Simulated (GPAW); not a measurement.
**Se K-edge XANES of Al2ZnSe4 (I-4)**

What does one-electron theory with a core hole give for the Se K edge of Al2ZnSe4 (I-4)?

Calculated with GPAW 26.7.0; X-ray absorption from dipole matrix elements to empty bands, plane-wave PAW LDA.

## 1. Set-up

It takes space group I-4 (No. 82, tetragonal). The conventional cell has a = 5.503 Å, b = 5.503 Å, c = 10.900 Å, α = 90.00°, β = 90.00°, γ = 90.00°. Nearest to Se lie 2 Al at 2.38 Å and 1 Zn at 2.44 Å. Nearest to Zn lie 4 Se at 2.44 Å. Al has 4 Se at 2.38 Å nearest. Nearest to Al lie 4 Se at 2.38 Å. Farther neighbours and most contacts between anions are not listed.

As a file:

```cif
data_structure
_symmetry_space_group_name_H-M 'I-4'
_symmetry_Int_Tables_number 82
_cell_length_a 5.5030
_cell_length_b 5.5030
_cell_length_c 10.9000
_cell_angle_alpha 90.000
_cell_angle_beta 90.000
_cell_angle_gamma 90.000
_cell_volume 330.08
loop_
_atom_site_label
_atom_site_type_symbol
_atom_site_symmetry_multiplicity
_atom_site_Wyckoff_symbol
_atom_site_fract_x
_atom_site_fract_y
_atom_site_fract_z
_atom_site_occupancy
Se1 Se 8 g 0.25000 0.76000 0.37000 1
Zn1 Zn 2 a 0.00000 0.00000 0.00000 1
Al1 Al 2 b 0.50000 0.50000 0.00000 1
Al2 Al 2 c 0.00000 0.50000 0.25000 1
```

## 2. The field without a hole

The ground state comes first: it tells whether the system has a gap, which decides how the excited electron is treated.

Contents of scf.py:

```python
import numpy as np
from ase import Atoms
from ase.parallel import parprint, paropen
from gpaw import GPAW, PW, FermiDirac, Mixer, MixerDif, setup_paths
from gpaw.test import gen
setup_paths.insert(0, '.')
gen('Se', name='nch1s', xcname='LDA', corehole=(1, 0, 0), write_xml=True)
from gpaw.mpi import world
world.barrier()

atoms = Atoms('Se4ZnAl2',
    cell=[[-2.7515, 2.7515, 5.45],
     [2.7515, -2.7515, 5.45],
     [2.7515, 2.7515, -5.45]],
    scaled_positions=[[0.13, 0.62, 0.01],
     [0.88, 0.87, 0.49],
     [0.61, 0.12, 0.99],
     [0.38, 0.39, 0.51],
     [0, 0, 0],
     [0.5, 0.5, 0],
     [0.75, 0.25, 0.5]],
    pbc=True)
atoms.calc = calc = GPAW(legacy_gpaw=True, mode=PW(430), xc='LDA', setups={0: 'nch1s'},
    kpts={'size': (4, 4, 4), 'gamma': True}, occupations=FermiDirac(0.05),
    charge=0, mixer=Mixer(0.1, 5, 50), maxiter=150,
    convergence={'density': 0.0001}, txt='scf.txt')
energy = atoms.get_potential_energy() + calc.get_reference_energy()
ef = calc.get_fermi_level()
out = dict(energy=energy, fermi=ef, forces=atoms.get_forces().tolist())
parprint(f'all-electron energy {energy:.4f} eV, Fermi level {ef:.4f} eV')
ev = np.array([[calc.get_eigenvalues(k, s) for k in range(len(calc.get_ibz_k_points()))] for s in range(calc.get_number_of_spins())])
out['homo'], out['lumo'], out['counts'] = ev[ev < ef].max(), ev[ev > ef].min(), sorted(set((ev < ef).sum((0, 2)).tolist()))
out['filled'] = (ev[:, 0] < ef).sum(1).tolist()
import json
with paropen('out.json', 'w') as f:
    json.dump(out, f)
```

Command:

```
$ OMP_NUM_THREADS=1 mpirun -n 4 gpaw python scf.py
```

Numbers of over 12 decimals in the logs are rounded to 6 here.

Log:

```text
Input parameters:
  convergence: {density: 0.0001}
  kpts: {gamma: True,
         size: (4, 4, 4)}
  maxiter: 150
  mixer: {backend: pulay,
          beta: 0.1,
          method: separate,
          nmaxold: 5,
          weight: 50}
  mode: {ecut: 430.0,
         name: pw}
  occupations: {fixmagmom: False,
                name: fermi-dirac,
                width: 0.05}
  setups: {0: nch1s}

Initialize ...

[... PAW data sets ...]

Reference energy: -326013.438875  # eV

Spin-paired calculation

[... convergence settings ...]
Symmetries present (total): 1
  [... symmetry matrices ...]

64 k-points: 4 x 4 x 4 Monkhorst-Pack grid + [1/8,1/8,1/8]
36 k-points in the irreducible part of the Brillouin zone
       k-points in crystal coordinates                weights
   0:     0.00000000    0.00000000    0.00000000          1/64
   1:     0.00000000    0.00000000    0.25000000          2/64
   2:     0.00000000    0.00000000    0.50000000          1/64
   3:     0.00000000    0.25000000   -0.25000000          2/64
   4:     0.00000000    0.25000000    0.00000000          2/64
   5:     0.00000000    0.25000000    0.25000000          2/64
   6:     0.00000000    0.25000000    0.50000000          2/64
   7:     0.00000000    0.50000000    0.00000000          1/64
   8:     0.00000000    0.50000000    0.25000000          2/64
   9:     0.00000000    0.50000000    0.50000000          1/64
          ...
  35:     0.50000000    0.50000000    0.50000000          1/64

Wave functions: Plane wave expansion
  Cutoff energy: 430.000 eV
  Number of coefficients (min, max): 3338, 3363
  Pulay-stress correction: 0.000000 eV/Ang^3 (de/decut=0.000000)
  Using FFTW library
  Wavefunction extrapolation:
    Improved wavefunction reuse through dual PAW basis

Occupation numbers: Fermi-Dirac:
  width: 0.0500  # eV

Eigensolver
   Davidson(niter=2)

Densities:
  Coarse grid: 35*35*35 grid
  Fine grid: 70*70*70 grid
  Total Charge: 0.000000

Density mixing:
  Method: separate
  Backend: pulay
  Linear mixing parameter: 0.1
  old densities: 5
  Width of damping distribution: 1.1
  Damping of long wavelength oscillations: 50

[... Hamiltonian set-up ...]
Number of atoms: 7
Number of atomic orbitals: 33
Number of bands in calculation: 30
Number of valence electrons: 42
Bands to converge: occupied

... initialized

Initializing position-dependent things.

Density initialized from atomic densities
Creating initial wave functions:
  30 bands from LCAO basis set

            Se

        Al

          Al
          Se
            Se

              Se
        Zn

Atomic positions and initial magnetic moments

Positions:
   0 Se     1.375750   -1.320720    4.033000    ( 0.0000,  0.0000,  0.0000)
   1 Se     1.320720    1.375750    6.867000    ( 0.0000,  0.0000,  0.0000)
   2 Se     1.375750    4.072220   -1.417000    ( 0.0000,  0.0000,  0.0000)
   3 Se     1.430780    1.375750    1.417000    ( 0.0000,  0.0000,  0.0000)
   4 Zn     0.000000    0.000000    0.000000    ( 0.0000,  0.0000,  0.0000)
   5 Al     0.000000    0.000000    5.450000    ( 0.0000,  0.0000,  0.0000)
   6 Al     0.000000    2.751500    2.725000    ( 0.0000,  0.0000,  0.0000)

Unit cell:
           periodic     x           y           z      points  spacing
  1. axis:    yes   -2.751500    2.751500    5.450000    35     0.1404
  2. axis:    yes    2.751500   -2.751500    5.450000    35     0.1404
  3. axis:    yes    2.751500    2.751500   -5.450000    35     0.1112

  Lengths:   6.696567   6.696567   6.696567
  Angles:  131.479470 131.479470  71.052401

Effective grid spacing dv^(1/3) = 0.1567

iter:   1   -33.101799
iter:   2   -32.986543   -1.22  -1.03
iter:   3   -32.552564   -1.39  -1.10
iter:   4   -32.564468   -1.82  -1.36
iter:   5   -32.529437   -1.92  -1.61
iter:   6   -32.499446   -2.80  -2.21
iter:   7   -32.498239   -3.32  -2.38
iter:   8   -32.497848c  -4.20  -2.88
iter:   9   -32.497603c  -4.73  -2.92
iter:  10   -32.497589c  -5.55  -3.28
iter:  11   -32.497586c  -6.14  -3.44
iter:  12   -32.497585c  -5.96  -3.53
iter:  13   -32.497583c  -7.03  -3.85
iter:  14   -32.497578c  -6.06  -3.96
iter:  15   -32.497578c  -7.64c -4.61c

Converged after 15 iterations.

Dipole moment: (-2.187252, 2.187252, -0.000000) |e|*Ang

Energy contributions relative to reference atoms: (reference = -326013.438875)

Kinetic:        +56.879220
Potential:      -51.159017
External:        +0.000000
XC:             -38.021897
Entropy (-ST):   -0.000000
Local:           -0.195883
SIC:             +0.000000
--------------------------
Free energy:    -32.497578
Extrapolated:   -32.497578

Showing only first 2 kpts
 Kpt  Band  Eigenvalues  Occupancy
  0    19      3.47772    2.00000
  0    20      3.47772    2.00000
  0    21      5.66995    0.00000
  0    22      6.16619    0.00000

  1    19      2.84760    2.00000
  1    20      3.45468    2.00000
  1    21      6.78232    0.00000
  1    22      7.36374    0.00000

Fermi level: 4.58311

Gap: 2.192 eV
Transition (v -> c):
  (s=0, k=0, n=20, [0.00, 0.00, 0.00]) -> (s=0, k=0, n=21, [0.00, 0.00, 0.00])
No difference between direct/indirect transitions

Forces in eV/Ang:
  0 Se    0.30683    0.04983   -0.10165
  1 Se   -0.04983    0.30683    0.10165
  2 Se   -0.30683   -0.04983   -0.10165
  3 Se    0.04983   -0.30683    0.10165
  4 Zn   -0.00000   -0.00000   -0.00000
  5 Al   -0.00000   -0.00000    0.00000
  6 Al   -0.00000   -0.00000    0.00000
Scalar-relativistic atomic LDA calculation for Se (Selenium, Z=34)
Core hole in 1s state (1s occupation: 2.0)
600 radial gridpoints.
|------------------------------------------------|
|------------------------------------------------|
[... the atom generator's iteration count ...]

Energy contributions:
-------------------------
Kinetic:    +2473.673807
XC:           -84.568572
Potential:  -4815.191637
-------------------------
Total:      -2426.086403

state      eigenvalue         ekin         rmax
-----------------------------------------------
1s^2.0 :  -458.454063   585.610500        0.029
2s^2.0 :   -58.944272   113.958427        0.165
2p^6.0 :   -51.926385   111.024402        0.132
3s^2.0 :    -7.811225    26.858720        0.503
3p^6.0 :    -5.612216    24.321149        0.500
3d^10.0:    -1.962010    19.216000        0.451
4s^2.0 :    -0.642093     3.714776        1.502
4p^4.0 :    -0.244602     2.288913        1.798
-----------------------------------------------
(units: Bohr and Hartree)

Generating PAW setup
Kinetic energy of the core from tauc = 2487.595922
Cutoffs:
rc(s)=1.600
rc(p)=1.900
rc(d)=1.600
rc(vbar)=1.440
rc(comp)=1.600
rc(nct)=1.900

Kinetic energy of the core states: 2457.088603
Charge: 0.0
Core electrons: 28.0
Valence electrons: 6.0
Pseudo-core charge: 1.089569
Shape function alpha=3.906
Pseudo-electron charge 7.390631
state    eigenvalue         norm
--------------------------------
4s(2) :    -0.642093     1.095786
*s    :     0.357907
4p(4) :    -0.244602     1.027373
*p    :     0.755398
*d    :     0.000000
--------------------------------

Diagonalizing with gridspacing h=0.050

state   all-electron     PAW
-------------------------------
4s:      -0.642093    -0.642657
4p:      -0.244602    -0.244988
*d:                    0.040490
*f:                    0.073581
-------------------------------
all-electron energy -326045.9365 eV, Fermi level 4.5831 eV
```

The job ended after 29 s (4 MPI ranks of Arm Neoverse V2, shared host; peak memory 0.25 GiB; 1.9 min of CPU time).

The mesh shows a gap of 2.19 eV, so the hole is first treated in a charged cell, without the excited electron.

## 3. Reference energy of the supercell

The photon energy needs a difference of total energies, so the cell and mesh of the coming hole run are first run without a hole.

scf.py: that of step 2 with these lines changed.

```diff
@@ -10,16 +10,23 @@
 
-atoms = Atoms('Se4ZnAl2',
+atoms = Atoms('Se8Zn2Al4',
     cell=[[-2.7515, 2.7515, 5.45],
      [2.7515, -2.7515, 5.45],
-     [2.7515, 2.7515, -5.45]],
-    scaled_positions=[[0.13, 0.62, 0.01],
-     [0.88, 0.87, 0.49],
-     [0.61, 0.12, 0.99],
-     [0.38, 0.39, 0.51],
+     [5.503, 5.503, 0]],
+    scaled_positions=[[0.125, 0.615, 0.005],
+     [0.625, 0.115, 0.505],
+     [0.635, 0.625, 0.245],
+     [0.135, 0.125, 0.745],
+     [0.115, 0.625, 0.495],
+     [0.615, 0.125, 0.995],
+     [0.125, 0.135, 0.255],
+     [0.625, 0.635, 0.755],
      [0, 0, 0],
+     [0.5, 0.5, 0.5],
      [0.5, 0.5, 0],
-     [0.75, 0.25, 0.5]],
+     [0, 0, 0.5],
+     [0.5, 0, 0.25],
+     [0, 0.5, 0.75]],
     pbc=True)
 atoms.calc = calc = GPAW(legacy_gpaw=True, mode=PW(430), xc='LDA', setups={0: 'nch1s'},
-    kpts={'size': (4, 4, 4), 'gamma': True}, occupations=FermiDirac(0.05),
+    kpts={'size': (2, 2, 2), 'gamma': True}, occupations=FermiDirac(0.02),
     charge=0, mixer=Mixer(0.1, 5, 50), maxiter=150,
```

Log:

```text
Input parameters:
  convergence: {density: 0.0001}
  kpts: {gamma: True,
         size: (2, 2, 2)}
  maxiter: 150
  mixer: {backend: pulay,
          beta: 0.1,
          method: separate,
          nmaxold: 5,
          weight: 50}
  mode: {ecut: 430.0,
         name: pw}
  occupations: {fixmagmom: False,
                name: fermi-dirac,
                width: 0.02}
  setups: {0: nch1s}

Initialize ...

[...]
4s(2) :    -0.642093     1.095786
*s    :     0.357907
4p(4) :    -0.244602     1.027373
*p    :     0.755398
*d    :     0.000000
--------------------------------

Diagonalizing with gridspacing h=0.050

state   all-electron     PAW
-------------------------------
4s:      -0.642093    -0.642657
4p:      -0.244602    -0.244988
*d:                    0.040490
*f:                    0.073581
-------------------------------
all-electron energy -652091.6403 eV, Fermi level 4.2874 eV
[key lines of the parts left out:]
Converged after 17 iterations.
Dipole moment: (-0.000000, -0.000000, -29.749382) |e|*Ang
Free energy:    -64.762540
Fermi level: 4.28743
```

Run time: 23 s. Hardware: 4 MPI ranks; peak memory 0.3 GiB.

Reference energy: -652091.640 eV with the cores included.

[end of part 1 of 2]

[Banner, clock and machine lines of the logs are left out without a mark of their own.]

[Logs are printed without paths, hosts, clocks, repeated set-up lines and the standing remarks that a program may print on its own settings, such as how far it seeks lower states.]

[Hosts, paths, dates, database ids (printed as entryN), source tags and the programs' standing remarks are cut or masked in the printed files.]

[Lists of maxima count a maximum above −3 eV only where it reaches 4 % of the highest in the window and stands out from its surroundings by 2 % of it (1.5 % where it reaches 55 %); shoulders and weaker maxima are passed over, and of the rest the first, up to two pre-edge ones and the few strongest are named.]
